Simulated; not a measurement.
## AlAs (F-43m): ε0 against volume, fitted and tested on a withheld row

System: AlAs (F-43m), 1 Al and 1 As in the cell. From the study “AlAs (F-43m): zone-centre modes under pressure”.

Method: DFT LDA, scalar-relativistic, plane waves, PAW; PAW set soft_1. Settings shared by all rows: cutoff 420 eV. The PAW files were made for PBE; the program adapts parts of them to the functional of the run, but their partial waves stay those of PBE, an approximation that was not tested in this session. Only the zone centre was solved, so an instability at another wavevector cannot show here.

Each row is one cell with its response, relaxed at fixed volume as far as symmetry leaves anything free; energies are extrapolated to zero smearing, and E0 is that at rest; shape and atoms are relaxed in each cell where symmetry leaves them free.

The table, with one value held back:

```csv
volume (Å³/atom),ε0
20.064,10.639
20.51,10.772
20.956,10.917
21.402,11.076
21.847,?
22.07,11.341
22.293,11.437
22.739,11.641
23.185,11.861
23.631,12.099
```

Q: What ε0 should the row at volume = 21.847 Å³/atom hold? Fit a suitable law to the other rows.

**Law.** No simple law fixes how ε0 follows the volume; over a few percent its logarithm is smooth, so a cubic in u = ln(V/22.07) is fitted. In symbols, ln ε0 = c0 + c1 u + c2 u² + c3 u³.

**Fit.** Least squares on 9 rows gives c0 = 2.42843, c1 = 0.82051, c2 = 1.73023 and c3 = 1.6517.

```csv
volume (Å³/atom),ln ε0,computed,fit,computed − fit
20.064,2.3645,10.639,10.6390,0.0000
20.51,2.3770,10.772,10.7718,0.0002
20.956,2.3903,10.917,10.9173,-0.0003
21.402,2.4048,11.076,11.0762,-0.0002
22.07,2.4284,11.341,11.3411,-0.0001
22.293,2.4369,11.437,11.4370,0.0000
22.739,2.4545,11.641,11.6408,0.0002
23.185,2.4733,11.861,11.8612,-0.0002
23.631,2.4931,12.099,12.0989,0.0001
```

At u = 0 the slope d ln ε0 / d ln V is 0.821, so ε0 rises as the cell expands.

**Prediction.** At volume = 21.847 Å³/atom, the fit gives ln ε0 = 2.4203, so the law predicts 11.2489. The computed value is 11.249, within one unit of its last digit of the prediction. The row lies between fitted rows, so this is an interpolation.

Wall times in the study that this comes from, which may hold more runs than are used here (LDA, AlAs, 2 atoms, cutoff 420 eV), all on 4 threads of AMD EPYC 7B13 (Zen 3), shared host:

| run | k-mesh | runs | wall time |
| --- | --- | --- | --- |
| cell relaxation | 8×8×8 | 1 | 2.3 s |
| cell relaxation | 12×12×12 | 1 | 2.4 s |
| DFPT phonons and Raman tensors | 12×12×12 | 1 | 96 s |
| SCF | 12×12×12 | 9 | 1.1 to 1.4 s each |
| DFPT phonons | 12×12×12 | 9 | 27 to 32 s each |

[Logs are printed without paths, hosts, clocks, repeated set-up lines and the standing remarks that a program may print on its own settings, such as how far it seeks lower states.]

[Hosts, paths, dates, database ids (printed as entryN), source tags and the programs' standing remarks are cut or masked in the printed files.]
